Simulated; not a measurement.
## Magnetic state of NiI2 from several starts

Wanted: the moments of NiI2 and the energy of each order that was tried.

Method: PBE with U = 6 eV on Ni d; plane-wave spin-polarised DFT, collinear, default PAW files, self-consistent single point.

The database entry behind the starting cell differs from later determinations by our own check (an axis about 0.9 % short against later determinations), so it need not match the best structure at ambient conditions.

### Step 1. Set-up

It takes space group R-3m (No. 166, trigonal). Conventional cell: a = 3.892 Å, b = 3.892 Å, c = 19.634 Å, α = 90.00°, β = 90.00°, γ = 120.00°. Nearest to Ni lie 6 I at 2.78 Å. Nearest to I lie 3 Ni at 2.78 Å. Farther neighbours and most contacts between anions are not listed.

### Step 2. Run 1 (ferro +)

The density is converged from the given moments; the state reached depends on that start.

All moments start parallel, the simplest order.

The input, input.yaml:

```yaml
crystal:
  lattice:
    - [1.946, 1.1235236238, 6.5446666667]
    - [-1.946, 1.1235236238, 6.5446666667]
    - [0.0, -2.2470472477, 6.5446666667]
  atoms:
    - { symbol: Ni, position: [0.0, 0.0, 0.0], spin: 2.0 }
    - { symbol: I, position: [0.25, 0.25, 0.25] }
    - { symbol: I, position: [0.75, 0.75, 0.75] }
magnetization:
  spin_polarized: true
kpoints:
  mp_grid: { grid: [10, 10, 10] }
hamiltonian:
  xc: pbe
  hubbard: { sites: [{ species: Ni, l: d, u_eff: 6.0 }] }
scf:
  occupations: { method: fermi_dirac, width: 0.1 }
checkpoint:
  write: ground.run
  compress: false
  write_wavefunctions: false
  write_every: 100000
output:
  write_density: true
  write_potential: true
  elf: true
  volumetric_format: npy
```

Run with:

```sh
$ dft run input.yaml --threads 2 --pin off --max-ram 5120MiB --backend cpu --events-out ev --progress --plain --runs-dir out
```

Numbers of over 12 decimals in the logs are rounded to 6 here.

The program printed:

```text
basis.fft_grid_basis auto: the FFT boxes are laid along the combinations [[1, -1, 0], [0, 1, 0], [0, -1, 1]] of the cell's own vectors, 3.892, 6.920 and 3.892 Å long. The dense box has 27×48×27 points. Along the cell's own vectors, as sized, it would have 48×48×48, 3.16 times as many. Of the 12 symmetry operations that the crystal satisfies within crystal.symmetry.tolerance (time reversal apart; of a slab, those that [...]
Ni: projections on atomic orbitals take those of the free atom [Ne] 3s2 3p6 3d8 4s2, of charge +0.00 (hamiltonian.pseudopotentials.projection_atoms); the dataset's partial waves leave at most 1.6e-6 of an orbital's norm unspanned inside its sphere
I: projections on atomic orbitals take those of the free atom [Kr] 4d10 5s2 5p5, of charge +0.00 (hamiltonian.pseudopotentials.projection_atoms); the dataset's partial waves leave at most 9.4e-6 of an orbital's norm unspanned inside its sphere
Engine: dft, aarch64-unknown-linux-gnu
Pseudopotentials: kind: paw
Pseudopotential: Ni, paw, valence charge 18, recommended cutoff 420 eV (normal), Ni.paw
Pseudopotential: I, paw, valence charge 17, recommended cutoff 420 eV (normal), I.paw
Functional definition: PBE
  parameter kappa = 0.804
  parameter beta = 0.066725
  exchange = pbe_x(kappa = kappa, mu = beta*pi^2/3)
  correlation = pbe_c(beta = beta)
Crystal: 3 atoms, lattice volume = 85.855 Å³
Basis set: ecut = 420 eV, 1713 PW (Γ), FFT grids on a1−a2, a2, −a2+a3
Bands: 33, of which v1, the nominal top of the filled ones, is band 26 counted from 1 (25 counted from 0)
Symmetry: 12 space group operations
Space group: R-3m (ITA 166), of the structure as read, at distance tolerance 4.4e-5 Å
Magnetic group: BNS 166.97 (UNI 1327), of the structure as read, at distance tolerance 4.4e-5 Å
k-points: 116 of 1000
Non-local potential: Ni, projectors of the file, l = 0: 3, l = 1: 2, l = 2: 3, l = 3: 1
Non-local potential: I, projectors of the file, l = 0: 2, l = 1: 2, l = 2: 2, l = 3: 2
PAW form: soft (Blöchl's): semilocal exchange-correlation on the pseudo side does not see the compensation charge
PAW one-centre angular grid: Ni, 590 points (default); XC on 64 Gauss nodes
PAW one-centre angular grid: I, 590 points (default); XC on 64 Gauss nodes
Initial density: superposition of atomic densities (chi_scale 0.1, normalization cell, long waves kept (reshape's long-wave potential 0.11 eV rms))
Starting moments: Σ|m| = 2 μB on 1 of 3 sites
Initial wavefunctions: pseudopotential atomic-orbital guess
Functional: x = pbe(κ = 0.804, μ = 0.219515), c = pbe(β = 0.066725)
SCF iter   1: F=—  HF=-20870.215734 eV  |F-HF|=—  |Δ(HF+E_count)|=         —  Δρ=2.05e-1 (↑2.79e-2 ↓2.05e-1)  dr2=4.91e1  dr2_m=6.72e0  M=0.263 μB ∫|m|=0.289 μB  β_m=0.30  ethr=3.10e-3  ⟨swp⟩=7.8  Hψ=34902  notcnv=0
preconditioner: auto → Kerker (q_TF=auto, 2.510 Å⁻¹)  [metal: Δε(μ)=0.003 eV  Ē_g=11.822 eV  σ=0.100 eV  W_gap=0.01  n_scr=28 (ndim 8)  ℏωp=19.6 eV  f_vac=0.045  D(μ)=3.38/eV (n_scr^D=28)]
spin=Collinear: Kerker preconditioning applied to the charge; magnetization (m = ρ↑ − ρ↓) channel mixes plain (no charge-response kernel on spin).
SCF iter   2: F=—  HF=-20864.408300 eV  |F-HF|=—  |Δ(HF+E_count)|=    5.81e0  Δρ=5.80e-2 (↑3.43e-2 ↓5.80e-2)  dr2=7.58e0  dr2_m=1.29e0  M=0.955 μB ∫|m|=1.000 μB  β_m=0.30  ethr=3.10e-3  ⟨swp⟩=3.3  Hψ=20289  notcnv=0  defer=277
SCF iter   3: F=—  HF=-20863.561614 eV  |F-HF|=—  |Δ(HF+E_count)|=   8.47e-1  Δρ=2.47e-2 (↑2.35e-2 ↓2.47e-2)  dr2=2.38e0  dr2_m=2.42e-1  M=1.320 μB ∫|m|=1.358 μB  β_m=0.30  ethr=3.10e-3  ⟨swp⟩=3.2  Hψ=11116  notcnv=0  defer=281
SCF iter   4: F=—  HF=-20863.262733 eV  |F-HF|=—  |Δ(HF+E_count)|=   2.99e-1  Δρ=1.89e-2 (↑7.81e-3 ↓1.89e-2)  dr2=2.56e-1  dr2_m=1.17e-1  M=1.729 μB ∫|m|=1.756 μB  β_m=1.00  ethr=3.10e-3  ⟨swp⟩=3.1  Hψ=16933  notcnv=0  defer=283
SCF iter   5: F=—  HF=-20863.660874 eV  |F-HF|=—  |Δ(HF+E_count)|=   3.98e-1  Δρ=3.15e-2 (↑4.49e-3 ↓3.15e-2)  dr2=9.35e-1  dr2_m=1.88e-1  M=1.972 μB ∫|m|=2.026 μB  β_m=1.00  ethr=4.92e-4  ⟨swp⟩=2.2  Hψ=15276  notcnv=0  defer=287
SCF iter   6: F=—  HF=-20864.131780 eV  |F-HF|=—  |Δ(HF+E_count)|=   4.71e-1  Δρ=7.61e-2 (↑1.26e-2 ↓7.61e-2)  dr2=6.37e0  dr2_m=8.40e-1  M=1.529 μB ∫|m|=1.593 μB  β_m=0.30  ethr=4.92e-4  ⟨swp⟩=4.2  Hψ=17854  notcnv=0  defer=288
SCF iter   7: F=—  HF=-20863.781997 eV  |F-HF|=—  |Δ(HF+E_count)|=   3.50e-1  Δρ=1.71e-2 (↑4.53e-3 ↓1.71e-2)  dr2=2.72e-1  dr2_m=7.86e-2  M=1.978 μB ∫|m|=2.031 μB  β_m=1.00  ethr=4.92e-4  ⟨swp⟩=3.8  Hψ=17884  notcnv=0  defer=289
SCF iter   8: F=—  HF=-20863.927972 eV  |F-HF|=—  |Δ(HF+E_count)|=   1.46e-1  Δρ=5.22e-3 (↑2.78e-3 ↓5.22e-3)  dr2=7.62e-2  dr2_m=1.34e-3  M=1.985 μB ∫|m|=2.036 μB  β_m=1.00  ethr=4.92e-4  ⟨swp⟩=2.1  Hψ=12226  notcnv=0  defer=288
SCF iter   9: F=—  HF=-20864.075697 eV  |F-HF|=—  |Δ(HF+E_count)|=   1.48e-1  Δρ=7.43e-3 (↑2.37e-3 ↓7.43e-3)  dr2=9.25e-2  dr2_m=5.39e-3  M=1.992 μB ∫|m|=2.043 μB  β_m=1.00  ethr=1.47e-4  ⟨swp⟩=1.9  Hψ=8737  notcnv=0  defer=288
SCF iter  10: F=—  HF=-20864.168991 eV  |F-HF|=—  |Δ(HF+E_count)|=   9.33e-2  Δρ=1.12e-2 (↑4.50e-3 ↓1.12e-2)  dr2=2.02e-1  dr2_m=8.78e-3  M=1.997 μB ∫|m|=2.047 μB  β_m=1.00  ethr=1.47e-4  ⟨swp⟩=1.1  Hψ=9212  notcnv=0  defer=284
[...]
spin-set hold released at iteration 12 (site moments contracting): the magnetisation degrees of freedom join the quasi-Newton model from the next iteration; the mixer history was flushed
[...]
SCF iter  17: F=—  HF=-20864.310968 eV  |F-HF|=—  |Δ(HF+E_count)|=   1.66e-4  Δρ=1.26e-4 (↑8.98e-5 ↓1.26e-4)  dr2=5.74e-5  dr2_m=3.25e-6  M=1.999 μB ∫|m|=2.044 μB  β_m=0.95  ethr=8.04e-7  ⟨swp⟩=2.0  Hψ=9454  notcnv=0  defer=279
SCF iter  18: F=—  HF=-20864.310979 eV  |F-HF|=—  |Δ(HF+E_count)|=   1.10e-5  Δρ=1.98e-4 (↑4.65e-5 ↓1.98e-4)  dr2=5.91e-5  dr2_m=5.31e-6  M=1.999 μB ∫|m|=2.045 μB  β_m=0.98  ethr=1.10e-7  ⟨swp⟩=2.0  Hψ=13170  notcnv=0  defer=279
SCF iter  19: F=—  HF=-20864.310982 eV  |F-HF|=—  |Δ(HF+E_count)|=   3.64e-6  Δρ=3.21e-5 (↑1.49e-5 ↓3.21e-5)  dr2=1.62e-6  dr2_m=2.07e-7  M=1.999 μB ∫|m|=2.044 μB  β_m=0.94  ethr=1.10e-7  ⟨swp⟩=2.0  Hψ=9435  notcnv=0  defer=279
SCF iter  20: F=—  HF=-20864.310983 eV  |F-HF|=—  |Δ(HF+E_count)|=   6.21e-7  Δρ=2.73e-5 (↑8.31e-6 ↓2.73e-5)  dr2=1.03e-6  dr2_m=8.47e-8  M=1.999 μB ∫|m|=2.044 μB  β_m=0.97  ethr=3.11e-9  ⟨swp⟩=2.0  Hψ=12508  notcnv=0  defer=279
SCF iter  21: F=-20864.310983 eV  HF=-20864.310983 eV  |F-HF|=4.52e-8  |Δ(HF+E_count)|=   1.26e-7  Δρ=6.09e-6 (↑2.26e-6 ↓6.09e-6)  dr2=3.29e-8  dr2_m=7.99e-9  M=1.999 μB ∫|m|=2.044 μB  ethr=1.92e-10  ⟨swp⟩=10.2  Hψ=35237  notcnv=0
SCF 1 converged in 21 iterations: F = -20864.310983 eV  dr2 = 3.29e-8
  greatest PAW one-centre occupation: 1.002 electrons in one spin orbital (limit 2), on the Ni atom at site 0 (counted from 0), in its partial waves of l = 1
Symmetry: 6 space group operations
k-points: 172 of 1000
Initial density: read from a saved state, or passed on in memory by an earlier SCF of this step, an earlier step, the calling program or the single point that the run made first
Starting moments: Σ|m| = 2 μB on 1 of 3 sites; this step starts from the density that it was given
Initial wavefunctions: those read from a saved state, or passed on in memory by an earlier step or the calling program
iter 1 solved again at ethr=6.34e-11 eV; its pass at ethr=1.92e-6 eV (dr2=3.30e-8 eV) is discarded
SCF iter   1: F=—  HF=-20864.310983 eV  |F-HF|=—  |Δ(HF+E_count)|=         —  Δρ=6.10e-6 (↑2.26e-6 ↓6.10e-6)  dr2=3.30e-8  dr2_m=8.02e-9  M=1.999 μB ∫|m|=2.044 μB  ethr=6.34e-11  ⟨swp⟩=1.0  Hψ=56853  notcnv=0
preconditioner: auto → Resta (q_TF=auto, 2.510 Å⁻¹)  ε∞=4.2  [insulator: Δε(μ)=1.052 eV  Ē_g=10.952 eV  σ=0.100 eV  W_gap=0.99  n_scr=28 (ndim 8)  ℏωp=19.6 eV  f_vac=0.061  D(μ)=0.01/eV (n_scr^D=0)  ε∞_Penn≈4.2]
spin=Collinear: Resta preconditioning applied to the charge; magnetization (m = ρ↑ − ρ↓) channel mixes plain (no charge-response kernel on spin).
SCF iter   2: F=—  HF=-20864.308952 eV  |F-HF|=—  |Δ(HF+E_count)|=   2.03e-3  Δρ=2.66e-3 (↑7.56e-4 ↓2.66e-3)  dr2=1.06e-2  dr2_m=7.49e-4  M=1.999 μB ∫|m|=2.043 μB  ethr=1.92e-6  ⟨swp⟩=1.3  Hψ=50857  notcnv=0
SCF iter   3: F=—  HF=-20864.310971 eV  |F-HF|=—  |Δ(HF+E_count)|=   2.02e-3  Δρ=4.00e-5 (↑1.87e-5 ↓4.00e-5)  dr2=5.53e-6  dr2_m=3.64e-7  M=1.999 μB ∫|m|=2.044 μB  ethr=1.92e-6  ⟨swp⟩=1.0  Hψ=24125  notcnv=0
SCF iter   4: F=-20864.310983 eV  HF=-20864.310983 eV  |F-HF|=2.08e-9  |Δ(HF+E_count)|=   1.24e-5  Δρ=2.36e-6 (↑4.30e-7 ↓2.36e-6)  dr2=4.55e-9  dr2_m=1.19e-9  M=1.999 μB ∫|m|=2.044 μB  ethr=1.92e-10  ⟨swp⟩=1.6  Hψ=24396  notcnv=0
SCF 2 converged in 4 iterations: F = -20864.310983 eV  dr2 = 4.55e-9
an SCF along what the orbitals of the run's state read of its open shells (or to have them read: on a GPU, or by another smearing), with 6 of the crystal's symmetry operations given up (172 k-points in place of 116), reached no lower state that the run goes on to. This is no proof of a minimum
SCF converged after 21 iterations
Magnetization: 1.9990 μB (26.9995 up, 25.0005 down)
Absolute magnetization: 2.0439 μB (∫|ρ↑−ρ↓|, with the PAW one-centre terms)
Spin contamination: 0.0037 ħ² per cell (⟨S²⟩ above its minimum at these occupations)
Per-site moments (μB) at R_I (Å): [(1.535397, 1.146591), (0.148816, 1.146591), (0.148816, 1.146591)]
Free energy (F): -20864.310983 eV
Harris-Foulkes:  -20864.310983 eV  (|F-HF|=4.52e-8)
Internal energy: -20864.310112 eV  (E = F + TS)
E sigma→0 (E₀):  -20864.310548 eV
Entropy (-TS):   -0.000870 eV (-0.290 meV/atom)
Fermi energy:    8.721628 eV
--- Per-component energies (eV) ---
  E_band       = -1177.988686
  E_kinetic    = 654.014781
  E_local      = -9001.715063  (includes V_loc(G=0)·N_el)
  E_nonlocal   = 460.418492
  E_hartree    = 4229.026682
  E_xc         = -338.126555
  E_vxc        = -362.779893  (∫ρ·V_xc dr)
  E_hubbard    = 1.206873  (on-site DFT+U / exact-exchange correction)
  E_vhub       = -22.998423  (the Hubbard potential's part of the band-sum identity)
  E_paw        = -11265.461752  (= ΣΔE_a)
  E_vpaw       = -1362.988468  (= ΣTr[D̂ρ^β])
  E_aug_tail   = 0.000498  (compensation charges beyond the density's cutoff)
  E_ewald      = -5603.674067
  E_smearing   = -0.000870  (= −TS)
  E_closure    = 0.000000  (closes the sum)
  Σ components = -20864.310983   (vs F -20864.310983, Δ=0.00e0)
--- Band table (eV; the first three rows and the last of 232) ---
  k-point 0 ↑: bands = [... 22 lower, 7.7663, 7.9360, 7.9360, 8.0296, 8.0296, 11.8695, 12.9662, 14.7405, ... 3 higher]
  k-point 1 ↑: bands = [... 22 lower, 7.2425, 7.5212, 7.7367, 7.8311, 8.0046, 12.3494, 13.4567, 14.3615, ... 3 higher]
  k-point 2 ↑: bands = [... 22 lower, 6.0717, 6.5375, 7.3472, 7.7034, 7.8535, 12.5771, 13.7945, 14.9974, ... 3 higher]
  k-point 115 ↓: bands = [... 22 lower, 6.9736, 7.8983, 7.8983, 9.9715, 9.9715, 13.3543, 13.4765, 15.1567, ... 3 higher]
Occupation matrices written to <dir>
```

The job ended after 3.3 min (2 threads of Arm Neoverse N1, shared host; peak memory 2.4 GiB; 6.6 min of CPU time).

In the SCF lines HF is the Harris–Foulkes energy and dr2 the Hartree energy of the density residual, in eV; the loop may stop once dr2 is under the threshold and the program's other checks hold. Hψ counts applications of the Hamiltonian.

Site moment by atom:

```csv
atom,site moment (μB)
Ni1,1.54
I2,0.15
I3,0.15
```

The run ends ferromagnetic, with moments up to 1.54 μB.

Spin density in the ac plane of the conventional cell at fractional y = 0.000, with atoms of Ni and I within 0.2 Å of it.

Values in e/Å³, 24 rows by 14 columns, each cell a mean:
```
1.3 0.7 0.2 0.0 0.0 0.0 0.0 0.0 0.0 0.0 0.0 0.1 0.3 1.0
0.0 0.0 0.0 0.0 0.0 0.0 0.0 0.0 0.0 0.0 0.0 0.0 0.0 0.0
0.0 0.0 0.0 0.0 0.0 0.0 0.0 0.0 0.0 0.0 0.0 0.0 0.0 0.0
0.0 0.0 0.0 0.0 0.0 0.0 0.0 0.0 0.0 0.0 0.0 0.0 0.0 0.0
0.0 0.0 0.0 0.0 0.0 0.0 0.0 0.0 0.0 0.0 0.0 0.0 0.0 0.0
0.0 0.0 0.0 0.0 0.0 0.0 0.0 0.0 0.0 0.0 0.0 0.0 0.0 0.0
0.0 0.0 0.0 0.0 0.0 0.0 0.0 0.0 0.0 0.0 0.0 0.0 0.0 0.0
0.0 0.0 0.0 0.0 0.0 0.0 0.0 0.0 0.0 0.0 0.0 0.0 0.0 0.0
0.0 0.0 0.0 0.0 0.0 0.0 0.0 0.0 0.0 0.0 0.0 0.0 0.0 0.0
0.0 0.0 0.0 0.0 0.0 0.0 0.0 0.0 0.0 0.0 0.0 0.0 0.0 0.0
0.0 0.0 0.0 0.0 0.0 0.0 0.0 0.0 0.0 0.0 0.0 0.0 0.0 0.0
0.0 0.0 0.0 0.0 0.0 0.0 0.0 0.0 0.0 0.0 0.0 0.0 0.0 0.0
0.0 0.0 0.0 0.0 0.0 0.0 0.0 0.0 0.0 0.0 0.0 0.0 0.0 0.0
0.0 0.0 0.0 0.0 0.0 0.0 0.0 0.0 0.0 0.0 0.0 0.0 0.0 0.0
0.0 0.0 0.0 0.0 0.0 0.0 0.0 0.0 0.0 0.0 0.0 0.0 0.0 0.0
0.0 0.0 0.0 0.0 0.0 0.0 0.0 0.0 0.0 0.0 0.0 0.0 0.0 0.0
0.0 0.0 0.0 0.0 0.0 0.0 0.0 0.0 0.0 0.0 0.0 0.0 0.0 0.0
0.0 0.0 0.0 0.0 0.0 0.0 0.0 0.0 0.0 0.0 0.0 0.0 0.0 0.0
0.0 0.0 0.0 0.0 0.0 0.0 0.0 0.0 0.0 0.0 0.0 0.0 0.0 0.0
0.0 0.0 0.0 0.0 0.0 0.0 0.0 0.0 0.0 0.0 0.0 0.0 0.0 0.0
0.0 0.0 0.0 0.0 0.0 0.0 0.0 0.0 0.0 0.0 0.0 0.0 0.0 0.0
0.0 0.0 0.0 0.0 0.0 0.0 0.0 0.0 0.0 0.0 0.0 0.0 0.0 0.0
0.0 0.0 0.0 0.0 0.0 0.0 0.0 0.0 0.0 0.0 0.0 0.0 0.0 0.0
2.4 1.2 0.2 0.0 0.0 0.0 0.0 0.0 0.0 0.0 0.0 0.1 0.5 1.7
```
Columns run along a (3.9 Å), rows up along c (19.6 Å), edges of the conventional cell, whose origin can differ from the input's. Atoms in or near the plane, at fractional coordinates: Ni at (0.00, 0.00), I at (0.00, 0.25), I at (0.00, 0.75).

Valence density in the ac plane of the conventional cell at fractional y = 0.000, with atoms of Ni and I within 0.2 Å of it. It is the smooth field of the valence electrons, not physical close to the nuclei.

Ten steps, logarithmic in the rise over the least value, from '_' (0 e/Å³) to '@' (26 e/Å³), each cell a mean:
```
%%##==....________....::++%%
..____................______
________............________
____________________________
::::....______________....::
%%##++::..________..::--**##
##**==::....______..::--++##
........____....____........
__________..........________
________....::::......______
__________..........________
____________________________
____________________________
________............________
________......::....________
__________........__________
::::......__________......::
%%##++::....______..::--**##
##**==::..________..::--++##
......__________________....
____________________________
________............________
............................
@@%%++::..__________..--**@@
```
Columns run along a (3.9 Å), rows up along c (19.6 Å), edges of the conventional cell, whose origin can differ from the input's. Atoms in or near the plane, at fractional coordinates: Ni at (0.00, 0.00), I at (0.00, 0.25), I at (0.00, 0.75).

ELF in the ac plane of the conventional cell at fractional y = 0.000, with atoms of Ni and I within 0.2 Å of it. It is the smooth field of the valence electrons, not physical close to the nuclei.

Values, 24 rows by 14 columns, each cell a mean:
```
0.42 0.31 0.21 0.17 0.24 0.32 0.35 0.36 0.34 0.28 0.19 0.17 0.24 0.37
0.13 0.14 0.21 0.38 0.57 0.65 0.67 0.67 0.67 0.64 0.50 0.29 0.16 0.13
0.04 0.06 0.15 0.35 0.56 0.67 0.71 0.71 0.70 0.65 0.49 0.25 0.10 0.05
0.17 0.15 0.11 0.11 0.16 0.26 0.34 0.37 0.31 0.22 0.13 0.11 0.13 0.16
0.69 0.69 0.66 0.58 0.40 0.19 0.06 0.04 0.10 0.27 0.49 0.62 0.68 0.69
0.36 0.40 0.55 0.67 0.68 0.50 0.18 0.10 0.30 0.60 0.69 0.63 0.48 0.36
0.39 0.43 0.56 0.65 0.64 0.44 0.20 0.14 0.28 0.54 0.67 0.62 0.51 0.40
0.50 0.50 0.46 0.39 0.26 0.18 0.14 0.14 0.15 0.20 0.32 0.43 0.48 0.50
0.07 0.07 0.10 0.16 0.24 0.30 0.33 0.33 0.32 0.28 0.21 0.13 0.08 0.07
0.03 0.05 0.16 0.37 0.58 0.67 0.70 0.71 0.69 0.64 0.50 0.28 0.11 0.04
0.02 0.05 0.15 0.37 0.58 0.67 0.70 0.70 0.69 0.64 0.49 0.27 0.11 0.03
0.01 0.02 0.04 0.09 0.17 0.23 0.27 0.28 0.26 0.21 0.14 0.07 0.03 0.01
0.01 0.02 0.06 0.15 0.26 0.34 0.39 0.40 0.38 0.31 0.21 0.10 0.04 0.01
0.03 0.06 0.18 0.40 0.59 0.68 0.71 0.71 0.71 0.67 0.53 0.29 0.10 0.03
0.02 0.05 0.15 0.33 0.52 0.63 0.67 0.68 0.66 0.60 0.45 0.24 0.09 0.03
0.12 0.12 0.12 0.14 0.19 0.22 0.24 0.24 0.23 0.21 0.17 0.13 0.12 0.12
0.55 0.56 0.55 0.49 0.35 0.21 0.15 0.14 0.17 0.26 0.42 0.52 0.56 0.56
0.35 0.37 0.52 0.65 0.67 0.48 0.21 0.14 0.31 0.58 0.67 0.60 0.45 0.34
0.42 0.48 0.60 0.69 0.67 0.46 0.16 0.08 0.27 0.58 0.70 0.66 0.55 0.44
0.65 0.63 0.57 0.46 0.28 0.13 0.06 0.05 0.08 0.18 0.36 0.51 0.60 0.65
0.09 0.08 0.08 0.12 0.24 0.37 0.47 0.50 0.44 0.32 0.19 0.10 0.07 0.08
0.05 0.08 0.17 0.39 0.61 0.69 0.71 0.70 0.70 0.66 0.52 0.29 0.13 0.06
0.17 0.15 0.18 0.33 0.53 0.63 0.65 0.65 0.64 0.59 0.45 0.26 0.17 0.16
0.51 0.38 0.24 0.16 0.18 0.23 0.26 0.26 0.25 0.22 0.17 0.19 0.29 0.44
```
Columns run along a (3.9 Å), rows up along c (19.6 Å), edges of the conventional cell, whose origin can differ from the input's. Atoms in or near the plane, at fractional coordinates: Ni at (0.00, 0.00), I at (0.00, 0.25), I at (0.00, 0.75).

[end of part 1 of 2]

[Logs and program files are shortened in this print: banners, set-up blocks, solver, clock and traceback lines can be left out without a mark of their own.]

[Logs are printed without paths, hosts, clocks, repeated set-up lines and the standing remarks that a program may print on its own settings, such as how far it seeks lower states.]

[Hosts, paths, dates, database ids (printed as entryN), source tags and the programs' standing remarks are cut or masked in the printed files.]

[Where a cell is said to come from a database of computed structures, the database is the Materials Project.]
